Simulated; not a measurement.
# Calculated records

## How GaP (F-43m) expands on warming

It takes space group F-43m (No. 216, cubic). Conventional cell: a = 5.555 Å, b = 5.555 Å, c = 5.555 Å, α = 90.00°, β = 90.00°, γ = 90.00°. Nearest to Ga lie 4 P at 2.41 Å. P has 4 Ga at 2.41 Å nearest. Farther neighbours are not listed.

```
method                                           : DFT RPBE, scalar-relativistic, plane waves, PAW
program                                          : unnamed code
settings of one run                              : cutoff 487.2 eV, 8×8×8 k-mesh, fixed occupations, highest temperature 800 K, 4×4×4 q-mesh
cost                                             : 6 runs, 19 min in all on 2 threads of Arm Neoverse V1, shared host (the runs of this entry)
notes                                            : The program’s warnings: phonon interpolation lacks quadrupole term and thermal expansion settings.
settings of these figures                        : RPBE, 487.2 eV, k 8×8×8, q 4×4×4
volume expansion coefficient at 298 K            : 20.45 1e-6/K
C_P at 298 K                                     : 22.22 J/mol-atom/K
entropy at 298 K                                 : 27.18 J/mol-atom/K
isothermal bulk modulus at 298 K                 : 67.99 GPa
Grüneisen parameter at 298 K                     : 0.8185
volume at 298 K                                  : 21.61 Å³/atom
principal linear expansion coefficients at 298 K : 6.818, 6.818, 6.818 1e-6/K
```

Near room temperature GaP expands by 20.5 × 10⁻⁶/K in volume by RPBE, with C_P = 22.2 J/(mol K) per mole of atoms and B_T = 68.0 GPa. C_P at room temperature is 89 % of the classical 3R an atom, so the stiffest modes are still partly frozen out.

[Logs are printed without paths, hosts, clocks, repeated set-up lines and the standing remarks that a program may print on its own settings, such as how far it seeks lower states.]

[Hosts, paths, dates, database ids (printed as entryN), source tags and the programs' standing remarks are cut or masked in the printed files.]

[A step with changed settings may run another functional than the one named; its input shows which.]

[Pressures of single members of a volume series are the stress at the run's cutoff; with an incomplete basis they can lie off −dE/dV of the same runs, and they are not shown converged.]
